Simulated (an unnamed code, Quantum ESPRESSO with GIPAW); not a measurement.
# Working through the 1H shielding tensor of CH4N2O

A GIPAW calculation (PBEsol, plane-wave PAW, Quantum ESPRESSO with GIPAW in a patched development version; no macroscopic shape term) gives this shielding tensor, in ppm and Cartesian axes, for one H site of CH4N2O (atom 9; bound to N, H bond to O at 2.02 Å; site symmetry m):

```
     12.534       -2.962       -0.788
     -2.962       12.534        0.788
      0.256       -0.256       25.766
```

The cell is the P-42_1m form of a database entry, atoms relaxed, static and at 0 K.

To turn shieldings into shifts, lines fitted to measured solids are used. 1H: δ = (29.71 − σ) / 1.204, zero at TMS, fitted to 11 measured values, from Ca(BH4)2, Ca(OH)2, CsH2PO4, LiBH4, LiH, MgH2, NaH, NaOH and NH4H2PO4, with a scatter of 0.61 ppm r.m.s., with σ taken with the shape term of a sphere (6.2 ppm here). Kinds of site that fitted badly were split off after the misses were seen, so the scatter is that of the points kept.

**Task.** Find the isotropic shielding, the principal values, span and skew, and the reduced anisotropy and asymmetry, and turn them into shifts.

1. The isotropic value is a third of the trace: (12.534 + 12.534 + 25.766) / 3 = 16.94 ppm.

2. Line positions depend to first order on the symmetric part alone, (σ + σᵀ)/2. The antisymmetric part, at most 0.52 ppm here, drops out. Less the isotropic value, the symmetric part is

```
     -4.411       -2.962       -0.266
     -2.962       -4.411        0.266
     -0.266        0.266        8.821
```

3. For this traceless matrix D, let p = tr(D²)/6 = 22.43 and q = det(D)/2 = 47.63. With φ = arccos(q / p^(3/2)) / 3 = 21.12°, the eigenvalues are 2√p cos(φ + 120°·m): 8.84, -1.46 and -7.37. So σ11 = 9.57, σ22 = 15.48 and σ33 = 25.78 ppm.

4. Span Ω = σ33 − σ11 = 16.21 ppm. Skew κ = 3(σ_iso − σ22)/Ω = 0.27.

5. In the Haeberlen order, zz is the value farthest from σ_iso (25.78), yy the nearest (15.48). The reduced anisotropy is σ_zz − σ_iso = 8.84 ppm and η = (σ_yy − σ_xx)/(σ_zz − σ_iso) = 0.67.

6. On the shift scale δ = (29.71 − σ − 6.20) / 1.204: δ_iso = 5.45 ppm, δ11 = 11.57, δ22 = 6.67, δ33 = -1.89 ppm. From the shielding alone, a static powder pattern of a rigid site has its edges at δ11 and δ33 and its peak at δ22; dipolar couplings among these abundant spins would blur it. The line's scatter, 0.61 ppm, is the least error to expect on δ_iso. The slope was fitted to isotropic values, so its use on principal values is an assumption. The sphere's term is a rough estimate taken as isotropic; its anisotropy can move the principal values by a few ppm, most in hexagonal and trigonal cells, where this build's susceptibility is unreliable.

Wall times in the study that this comes from, which may hold more runs than are used here (PBEsol, H4CN2O, 16 atoms, k-mesh 3×3×3, cutoff 55 Ry), all on 8 MPI ranks of Arm Neoverse V2, shared host:

| program | run | wall time |
| --- | --- | --- |
| Quantum ESPRESSO's pw.x | SCF | 15 s |
| Quantum ESPRESSO's gipaw.x | NMR shieldings | 77 s |

Each time is that of one step. Some steps read the files of earlier runs, which need not all be listed here.

[Banner, clock, file and message-heading lines were taken out of the pw.x and gipaw.x logs.]

[Logs are printed without paths, hosts, clocks, repeated set-up lines and the standing remarks that a program may print on its own settings, such as how far it seeks lower states.]

[Hosts, paths, dates, database ids (printed as entryN), source tags and the programs' standing remarks are cut or masked in the printed files.]

[This study's Quantum ESPRESSO runs used a patched development version (8.0dev).]
